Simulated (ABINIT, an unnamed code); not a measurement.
Planning a run of ABINIT 10.8.3.22 (patched build) on BaO (Fm-3m). The input:

```
acell 3*1.0 Angstrom
rprim 
  -0.000000000000 2.750000000000 2.750000000000
  2.750000000000 -0.000000000000 2.750000000000
  2.750000000000 2.750000000000 -0.000000000000
ntypat 2
znucl 56 8
natom 2
typat 1 2
xred 
  0.000000000000 0.000000000000 0.000000000000
  0.500000000000 0.500000000000 0.500000000000
pp_dirpath "pseudos"
pseudos "Ba.upf, O.upf"
ecut 36
ngkpt 4 4 4
nshiftk 1
shiftk 0 0 0
kptopt 1
chksymbreak 0
iscf -2
irdden 1
istwfk *1
nband 40
nbdbuf 4
tolwfr 1e-09
nstep 60
prtvol 0
indata_prefix "in"
outdata_prefix "out"
tmpdata_prefix "tmp"
```

The database entry behind the starting cell differs from later determinations by our own check (about 0.7 % short), so it need not match the best structure at ambient conditions.

```sh
abinit run.abi > log
```

**Question.** Estimate wall time and host memory on 1 MPI rank of Arm Neoverse V1, shared host.

It took 16 s; on shared hardware allow 7.8 s to 31 s. Peak host memory was 0.07 GiB.

[Paths, hosts, dates, memory and timing lines, banners, echoed tables and standing remarks are left out of the program output.]

[Logs are printed without paths, hosts, clocks, repeated set-up lines and the standing remarks that a program may print on its own settings, such as how far it seeks lower states.]

[Runs of the session that timed out or met a known fault of the program may be left out.]

[Hosts, paths, dates, database ids (printed as entryN), source tags and the programs' standing remarks are cut or masked in the printed files.]

[G0W0 gaps are taken among the corrected bands and points alone; a level outside them can change the order at an edge.]

[Where the unnamed code stands beside ABINIT at settings called matched, ABINIT's density can come from a denser mesh and the files from another edition; pairs whose starting gaps differed by over 0.03 eV were left out, so agreement reads better than it is.]
